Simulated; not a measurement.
# Te_N in AlN (F-43m), charge 0, part 2 of 2

Wanted: the geometry of Te_N at charge 0 in AlN (F-43m), and the states that it brings. We take a cell of 54 host atoms with 1 N taken out and 1 Te put in.

Plane-wave PAW DFT, r2SCAN; relaxation and single points of a defect supercell.

So far: Set-up; Relaxing the atoms, r2SCAN.

## Step 3: Single point on the relaxed structure

Level of this step: plane-wave PAW DFT, r2SCAN; single point of a neutral defect supercell on the structure relaxed with r2SCAN; PAW set soft_1.

The relaxed structure is kept and the sampling changed to a 2×2×2 shifted mesh. This run also reports how far each state near the gap is spread, and the spin density at the nuclei.

The sampling is now a 2×2×2 shifted mesh.

Input file q0_M1.point/input.yaml:

```yaml
crystal:
  checkpoint: "../q0_M1.relax.run"
  host: checkpoint
basis:
  ecutwfc: 500
  xc_grid: 2
hamiltonian:
  xc: r2scan
  pseudopotentials: { kind: paw, paw: { folder: soft_1 } }
kpoints:
  mp_grid: { grid: [2, 2, 2], shift: [0.5, 0.5, 0.5] }
magnetization:
  spin_polarized: true
  initial_magnetization: 1
  spin_locking: { lock_magnetization: hard }
scf:
  occupations: { method: fermi_dirac, width: 0.01 }
  max_iter: 100
output:
  forces: true
  eigenvalues: true
  charged_corrections:
    epsilon: 4.64
    static_epsilon: 8.51
    defect_position: [0.416667, 0.416667, 0.416667]
  eigenstates: { localisation: true }
  populations: true
  efg: {}
  band_densities: [{ bands: [v1, v1] }, { bands: [c1, c1] }]
  write_density: true
  write_potential: true
  volumetric_format: npy
checkpoint:
  read: "../q0_M1.relax.run"
  write: "../q0_M1.point.run"
  compress: false
  write_wavefunctions: false
  write_every: 100000
```

Started as:

```console
$ dft run input.yaml --threads 4 --pin off --max-ram 7536MiB --backend cpu --events-out ev --progress --plain --runs-dir out
```

Numbers of over 12 decimals in the logs are rounded to 6 here.

Log:

```text
[...]
Warning: at least one further symmetry operation maps every atom of the structure, as the run holds it, onto an atom to within 2.48e-5 (fractional), and is not used: no operation is sought that the atoms, as the run holds them, miss by more than 2.00e-5, [...]
[...]
crystal.checkpoint: the structure is that of <dir>, a `relax` run, at its step 12: its result, under r2scan at a charge of 0 e; 54 atoms read, 0 with a starting moment; crystal.structure_sha256 for this input is
Te: output.efg is read without spin–orbit coupling, which moves field gradients at and beside such atoms by some per cent and up to a factor of two; PAW files take it under magnetization.noncollinear and magnetization.spin_orbit
[...]
Crystal: 54 atoms, lattice volume = 563.102 Å³
Basis set: ecut = 500 eV, 14331 PW (Γ), exchange–correlation on 144×144×144 points (8 copies of the dense FFT grid, shifted against one another)
Bands: 168, of which v1, the nominal top of the filled ones, is band 114 counted from 1 (113 counted from 0)
Symmetry: 1 space group operations
[...]
k-points: 4 of 8 (time reversal used)
[...]
Stability of the state it starts from, as read at its close in the collinear treatment: not read, because the mixer in use, unlike msr1, does not test its closes by its own steps (another_mixer); its run was given moments
Starting moments: Σ|m| = 1 μB on 54 of 54 sites; this step starts from the density that it was given
[...]
SCF iter  11: F=-31667.944808 eV  HF=-31667.944808 eV  |F-HF|=3.06e-9  |Δ(HF+E_count)|=   1.12e-8  Δρ=6.39e-7 (↑6.27e-7 ↓6.39e-7)  dr2=6.32e-9  dr2_τ=6.21e-11  dr2_m=1.62e-10  M=1.000 μB ∫|m|=1.081 μB  ethr=1.43e-11  ⟨swp⟩=7.2  Hψ=6375  notcnv=0
SCF 1 converged in 11 iterations: F = -31667.944808 eV  dr2 = 6.32e-9
[...]
this state was not tested for a lower state beside it, because the mixer in use, unlike msr1, does not test its closes by its own steps (another_mixer; see scf.mixing.algorithm and scf.lower_state_search)
SCF converged after 11 iterations
Magnetization: 1.0000 μB (114.0000 up, 113.0000 down)
Absolute magnetization: 1.0858 μB (∫|ρ↑−ρ↓|, with the PAW one-centre terms)
[...]
Per-site moments (μB) at R_I (Å): [(0.0012397, 0.775111), (0.029426, 0.767075), (0.00163396, 0.754785), [... 51 left out ...]
Free energy (F): -31667.944808 eV
[...]
Internal energy: -31667.944808 eV  (E = F + TS)
E sigma→0 (E₀):  -31667.944808 eV
Fermi energy:    10.907982 (↑ 11.048554, ↓ 9.834529) eV
[...]
--- Forces (eV/Å), atoms counted from 1 ---
  atom   1  Al     0.01573561     0.01570516     0.02857760
  atom   2  N     -0.07672097    -0.07674789     0.06149037
  [... 7 atoms left out ...]
  atom  10  N      0.01624737    -0.04158461    -0.04635091
  [... 5 atoms left out ...]
  atom  16  N     -0.03148967     0.01251222    -0.11311107
  [... 5 atoms left out ...]
  atom  22  N     -0.04169449     0.01634562    -0.04630896
  [... 4 atoms left out ...]
  atom  27  Al    -0.00151603    -0.00181665     0.01809387
  atom  28  Te    -0.00625800    -0.00616066    -0.03307690
  atom  29  Al    -0.08623298    -0.08599775     0.13741245
  [... 3 atoms left out ...]
  atom  33  Al     0.10114299    -0.01560541     0.09736824
  atom  34  N     -0.04851957    -0.02010210    -0.07844932
  [... 5 atoms left out ...]
  atom  40  N      0.01254506    -0.03123630    -0.11294001
  [... 4 atoms left out ...]
  atom  45  Al    -0.01569835     0.10095872     0.09737359
  [... 9 atoms left out ...]
  max |Σ_I F_I| component: 4.76e-3 eV/Å
--- PAW observables at the nuclei: V_zz in 10²¹ V/m², potentials from the cell's mean, atoms counted from 1 ---
  [... 18 lines on atoms farther from the defect left out ...]
  atom  10  N  V_zz =    -1.975794   η = 0.6691   by run symmetry: allowed
            electrostatic potential = -517.301226 V   contact ρ = 1411.058356 e/Å³   contact ρ_s (e/Å³): all electrons +0.042387, valence +0.041814
  [... 10 lines on atoms farther from the defect left out ...]
  atom  16  N  V_zz =    -2.012562   η = 0.6321   by run symmetry: allowed
[...]
atom  22  N  V_zz =    -1.975327   η = 0.6689   by run symmetry: allowed
[...]
atom  27  Al V_zz =    +3.488025   η = 0.2031   by run symmetry: allowed
[...]
atom  28  Te V_zz =    -1.260256   η = 0.3223   by run symmetry: allowed
[...]
atom  29  Al V_zz =    +0.922533   η = 0.1521   by run symmetry: allowed
[...]
atom  33  Al V_zz =    +3.336635   η = 0.2433   by run symmetry: allowed
[...]
atom  34  N  V_zz =    -1.948594   η = 0.6673   by run symmetry: allowed
[...]
atom  40  N  V_zz =    -2.012104   η = 0.6319   by run symmetry: allowed
[...]
atom  45  Al V_zz =    +3.336977   η = 0.2431   by run symmetry: allowed
[...]
--- Band table (eV; the first three rows and the last of 8) ---
[...]
[... further k-points left out ...]
--- Löwdin populations: 54 sites ---
  site symbol       q [e]    m [muB]
     0     Al      1.8869     0.0090
     1      N      6.0388     0.0383
  [... 7 atoms left out ...]
     9      N      6.0617     0.0020
  [... 5 atoms left out ...]
    15      N      6.0621     0.0016
  [... 5 atoms left out ...]
    21      N      6.0617     0.0020
  [... 4 atoms left out ...]
    26     Al      2.0735     0.0061
    27     Te     15.7472     0.0073
    28     Al      2.1896     0.2156
  [... 3 atoms left out ...]
    32     Al      2.0754     0.0063
    33      N      6.0613     0.0016
  [... 5 atoms left out ...]
    39      N      6.0621     0.0016
  [... 4 atoms left out ...]
    44     Al      2.0753     0.0063
  [... 9 atoms left out ...]
  spilling = 0.008293 (of n_electrons = 227.000000)
--- Band densities, each state counted as filled ---
  window                                       electrons  max residual (eV)  cut levels
  bands: [v1, v1]                    1.000000 + 1.000000             2.1e-4           0
  bands: [c1, c1]                    1.000000 + 1.000000             4.3e-4           0
```

Wall time 2.4 min (4 threads of Intel Xeon Platinum 8259CL at 2.50GHz (Skylake/Cascade Lake), shared host); peak memory 3.1 GiB; 8.3 min of CPU time.

Under r2SCAN at a 2×2×2 shifted mesh the largest force component on this structure is 0.19 eV/Å, so it isn't at rest in these settings.

From eigenstates.tsv, first k-point; energies on the run's zero. The participation number counts the atoms that a state is spread over, of 54; bands count from 0.

```tsv
spin	band	energy (eV)	occupation	participation	largest share on	share
down	107	6.903	1.00	23.3	N12	0.09
down	108	7.048	1.00	23.5	N52	0.08
down	109	7.070	1.00	22.8	N36	0.08
down	110	7.808	1.00	7.5	Te28	0.30
down	111	8.156	1.00	7.7	Te28	0.29
down	112	8.319	1.00	7.3	Te28	0.29
down	113	11.800	0.00	36.3	Al27	0.07
down	114	12.043	0.00	34.9	Al29	0.08
down	115	12.097	0.00	36.2	Al45	0.06
down	116	12.434	0.00	34.4	Al27	0.09
down	117	12.881	0.00	45.7	Al29	0.04
up	108	7.040	1.00	23.0	N52	0.09
up	109	7.058	1.00	22.3	N36	0.08
up	110	7.798	1.00	7.5	Te28	0.30
up	111	8.147	1.00	7.7	Te28	0.29
up	112	8.296	1.00	7.3	Te28	0.29
up	113	10.402	1.00	11.9	Al29	0.21
up	114	11.818	0.00	34.3	Al27	0.07
up	115	12.043	0.00	35.4	Al33	0.07
up	116	12.316	0.00	32.0	Al27	0.10
up	117	12.745	0.00	46.6	Te28	0.04
up	118	12.934	0.00	41.8	Al33	0.05
```

Under r2SCAN at the first k-point of a 2×2×2 shifted mesh, the highest filled state is spin up, spread over 12 of 54 atoms, and the lowest empty one, 1.40 eV above it, is spin down, spread over 36 of 54 atoms.

Löwdin populations of the atoms near the centre, and their excess over far atoms of the same element, which can also hold differences between inequivalent host sites (the log counts sites from 0):

```tsv
atom	distance from the centre (Å)	electrons	excess
Te28	0.06	15.747	-
Al33	2.32	2.075	0.167
Al45	2.32	2.075	0.167
Al27	2.33	2.074	0.165
Al29	2.45	2.190	0.281
N10	3.15	6.062	0.015
N16	3.15	6.062	0.015
N22	3.15	6.062	0.015
```

The atoms' spheres hold 0.28 of the 1 μB, none over 0.04 μB.

Isotropic hyperfine couplings from the contact spin densities (Fermi contact term with core polarisation, no dipolar part), the largest:

```tsv
atom	isotope	distance from the centre (Å)	contact spin density (e/Å³)	A (MHz)
Al29	27Al	2.45	1.14	196.7
Te28	125Te	0.06	0.264	-55.6
N30	14N	3.15	0.468	22.4
N24	14N	3.16	0.465	22.2
N12	14N	3.15	0.465	22.2
N2	14N	5.32	0.358	17.1
N20	14N	5.32	0.355	17.0
N8	14N	5.32	0.355	17.0
Al17	27Al	3.63	0.0420	7.3
Al41	27Al	3.64	0.0420	7.3
```

Spin density in the ac plane at fractional y = 0.417, through the centre, with atoms of N and Te within 0.45 Å of it.

Values in units of 1e-2 e/Å³, 13 rows by 16 columns, each cell a mean:
```
 0.0 -0.2  0.0  0.0  0.0  0.1  0.0  0.0  0.0  0.0  0.0  0.0  0.0  0.0  0.0  0.1
 0.3 -0.1  0.8  1.3  0.1  0.0  0.3  0.0  0.0  0.0  0.0  0.0  0.0  0.0  0.0  0.1
 0.7  4.2  0.5  0.5  0.0  1.1  4.2  0.2  0.0  0.0  0.1  0.1  0.1  0.0  0.0  0.0
 0.6  1.7  2.5  0.2 -0.1  0.5  3.5  0.5  0.5  0.4  0.1  0.2  0.3  0.1  0.1  0.4
 0.6  0.1  0.1  0.2  0.1  0.1  0.2  0.0  0.2  0.6  0.3  0.0  0.0  0.0  0.0  0.3
 0.1  0.1  0.0  0.0  0.0  0.0  0.0  0.0  0.0  0.1  0.1  0.0  0.0  0.0  0.0  0.0
 0.0  0.1  0.0  0.0  0.0  0.0  0.0  0.0  0.0  0.0  0.0  0.0  0.0  0.0  0.0  0.0
 0.1  0.2  0.1  0.0  0.0  0.0  0.0  0.0  0.0  0.0  0.0  0.1  0.1  0.0  0.0  0.0
 0.1  0.0  0.0  0.0  0.0  0.0  0.0  0.0  0.0  0.0  0.0  0.0  0.0  0.0  0.1  0.1
 0.6  0.2  0.0  0.0  0.0  0.0  0.0  0.0  0.0  0.0  0.0  0.0  0.0  0.0  0.1  0.5
 0.9  0.5  0.0  0.0  0.0  0.0  0.0  0.0  0.0  0.0  0.0  0.0  0.0  0.0  0.0  0.2
 0.7  2.3  0.7  0.1  0.0  0.0  0.0 -0.1  0.0  0.0  0.0 -0.1  0.1  0.0  0.0  0.1
 0.6  3.5  2.1  0.3  0.1  0.1  0.1  0.0  0.0  0.0  0.0  0.0  0.0  0.1  0.0  0.1
```
Columns run along a (9.3 Å), rows up along c (9.3 Å). Atoms in or near the plane, at fractional coordinates: N at (0.08, 0.09), N at (0.08, 0.42), N at (0.07, 0.75), N at (0.42, 0.07), Te at (0.41, 0.43), N at (0.42, 0.75), N at (0.76, 0.07), N at (0.76, 0.42), N at (0.75, 0.75).

Valence density in the ac plane at fractional y = 0.417, through the centre, with atoms of N and Te within 0.45 Å of it. It is the smooth field of the valence electrons, not physical close to the nuclei.

Ten steps, logarithmic in the rise over the least value, from '0' (0 e/Å³) to '9' (15 e/Å³), each cell a mean:
```
01222210012333210012333210
11111111111111111111111111
22100001222100001222100012
44320001344320002344210013
56542101356642002466521013
56663211356664112466642113
46664211245664211356653212
24454211123454310134543211
01222111111222210012232110
11110012221110011111111111
22100012333210001222100012
44310012456421002344310012
56542012589852102456531013
56663112479974211366653113
46664212358985321246664212
24554311235664321134554211
12233210122333221112332210
11111110111111111111111111
22100001221100001221100012
44420001333210001333210013
56642002356431001356531013
56664211356653101356653112
35665311246664211356664211
23444310134554210134554210
```
Columns run along a (9.3 Å), rows up along c (9.3 Å). Atoms in or near the plane, at fractional coordinates: N at (0.08, 0.09), N at (0.08, 0.42), N at (0.07, 0.75), N at (0.42, 0.07), Te at (0.41, 0.43), N at (0.42, 0.75), N at (0.76, 0.07), N at (0.76, 0.42), N at (0.75, 0.75).

Electrostatic potential energy in the ac plane at fractional y = 0.417, through the centre, with atoms of N and Te within 0.45 Å of it. With pseudopotentials it is smooth inside the atoms' cores, unlike the true potential.

Values in eV, 13 rows by 16 columns, each cell a mean:
```
 -5   5  10   6  -5  -6   4   9   9  -1  -6  -2   8  10   6  -5
  0   5  10  10   7   2   4  11  12  10   4   2   9  12  11   7
-21 -22   4   6   6  -2 -27 -10  10  10   6 -23 -15   9  10   9
 -9 -31 -11   2  -3   1 -19 -29   0   0   1 -15 -33  -6   2   0
 -4   4   8   9   2   2   8   7   7  -3  -6  -1   4   7   0  -6
 -2   6  11  11   6  -1   2  10  11   7  -1   0   8  12   9   1
 -9  -6  10  11   1 -19  -8 -10   7  11   8 -11  -4  11  11   9
-17 -38  -9   9   5 -14   6  -1 -10   8   8 -20 -37  -6   5   5
 -2  -6  -2   2  -1   0 -11 -16 -11   3  -1  -1  -7  -1  -1  -6
 -4   5  10   5  -4  -2   6   7   7   8   0  -5   3   9   6  -3
 -3   1  10  10   7   3   4  11  12  12   9   1   4   9  11   9
-18 -36  -6   9   8  -5 -32 -12   9   8   7 -22 -28   2   9   8
 -1 -15  -9   2  -3   0 -17 -24   1  -3  -2  -5 -26 -10   2  -3
```
Columns run along a (9.3 Å; values clipped at the 3rd and 97th percentile), rows up along c (9.3 Å). Atoms in or near the plane, at fractional coordinates: N at (0.08, 0.09), N at (0.08, 0.42), N at (0.07, 0.75), N at (0.42, 0.07), Te at (0.41, 0.43), N at (0.42, 0.75), N at (0.76, 0.07), N at (0.76, 0.42), N at (0.75, 0.75).

From the caveats of place-levels on the r2SCAN run of this state at a 2×2×2 shifted mesh, each cut to its opening words:

- charge 0 (1 μB): its alignment with the host at atomic sites is doubtful: the mean over the far sites moves by +0.1393 eV from their farther parts to their nearer, more than [...]
- charge 0 (1 μB): flagged: stability check not made

## Step 4: Summary of results

```json
{"charge": "0", "total moment": "1.00 μB, locked in the input", "energy gained in the first finished relaxation of this state as set up": "19.38 eV, from the randomly displaced start", "largest displacement from the ideal sites": "0.55 Å", "neighbours of Te28": "Al 2.35, Al 2.35, Al 2.35, Al 2.38, N 3.10, N 3.10, N 3.11, N 3.15, N 3.15, N 3.15, N 3.15, N 3.16, N 3.16 Å", "move of Te28 off its site": "0.06 Å", "highest filled state at the first k-point": "spin up, spread over 12 of 54 atoms", "lowest empty state at the first k-point": "1.40 eV above it, spin down, spread over 36 of 54 atoms"}
```

**Reading.** At charge 0 the cell relaxes by 19.38 eV from its start (a figure that depends in part on that start) in its first finished relaxation; after the last one (r2SCAN) atoms stand up to 0.55 Å from the ideal sites; at the first k-point the highest filled state is spread over 12 of 54 atoms and the lowest empty one lies 1.40 eV above it. place-levels (r2SCAN) holds charge 0 at 1 μB, and puts (+1/0) at 3.55 eV and (0/−1) at 4.19 eV above the valence top, with a gap of 3.92 eV. The energy fell by 19.382 eV from the randomly displaced start; against the sites as typed, Al29 ends farthest off, by 0.55 Å, once the mean shift is taken out. Under r2SCAN the spin or a carrier reads as spread out; as far as it is, those hyperfine couplings shrink as the cell grows and aren't those of a centre alone. Limits: r2SCAN makes the gap too small and tends to spread out bound carriers; spin–orbit coupling, which can matter with heavy atoms, is left out; force components of up to 0.19 eV/Å remain in a run at the final settings.

[Logs are printed without paths, hosts, clocks, repeated set-up lines and the standing remarks that a program may print on its own settings, such as how far it seeks lower states.]

[Hosts, paths, dates, database ids (printed as entryN), source tags and the programs' standing remarks are cut or masked in the printed files.]

[A defect's name tells the site on which it was built; relaxed atoms can leave that site.]

[For some hosts the program warned that the k-mesh of the response run may be too coarse for force constants and the static dielectric constant; such warnings are not shown here.]
